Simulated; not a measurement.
Computed results, one entry a study.

```
! title: Bilayer T-PbI2: surface electronic structure
! method: DFT, PBEsol, plane-wave PAW, default files, scalar-relativistic
! program: unnamed code
! settings of one run: cutoff 420 eV, 6×6×1 k-mesh, Fermi-Dirac occupations, smearing width 0.02 eV, photon energies (21.2, 40.8, 1486.7, 5950) eV, gaussian fwhm 0.6 eV, lorentzian fwhm at zero 0.1 eV, sample temperature 77 K, light linear, analyser angle 10 deg from the beam (unpolarised) or the polarisation (linear), emission gaussian fwhm 0.2 eV, emission angle 75 deg from the normal, DOS method Gaussian, spectral half width 0.2 eV, supercell matrix ([1, 0, 0], [0, 1, 0], [0, 0, 1]), primitive lattice ([4.555, 0.0, 0.0], [-2.2775, 3.944746, 0.0], [0.0, 0.0, 25.67481]) Å, paw, PAW set soft 2
! cost: 7 runs, 5.1 min in all on 4 threads of Arm Neoverse V1, shared host (the runs of this entry)
! notes: The program’s warnings: xc potential rough in thin density. At 1486.7 eV the valence spectrum has its highest listed peaks within 13 eV at 1.0 eV (I 5p), 7.2 eV (Pb 6s) and 11.4 eV (I 5s), and the deeper Pb 5d line at 15.9 eV is higher still (without the spin–orbit splitting that a measurement shows). Spin–orbit coupling is left out, which matters for the heavy atoms here. The affinity uses the Kohn–Sham gap, which is too small, so the true affinity is lower and the true ionisation potential usually higher.
! ionisation potential: 6.20 eV
! electron affinity (Kohn–Sham): 3.98 eV
CELL_PARAMETERS angstrom
4.55500 0.00000 0.00000
-2.27750 3.94475 0.00000
0.00000 0.00000 25.67481
ATOMIC_POSITIONS crystal
I 0.33333 0.66667 0.69984
Pb 0.00000 0.00000 0.62835
I 0.66667 0.33333 0.55718
I 0.33333 0.66667 0.44282
Pb 0.00000 0.00000 0.37165
I 0.66667 0.33333 0.30016
```

[Logs are printed without paths, hosts, clocks, repeated set-up lines and the standing remarks that a program may print on its own settings, such as how far it seeks lower states.]

[Hosts, paths, dates, database ids (printed as entryN), source tags and the programs' standing remarks are cut or masked in the printed files.]

[Maps of the electrostatic potential energy from the program leave out the sawtooth potential of an applied field or a dipole correction, so their vacuum need not be flat; work functions include it.]
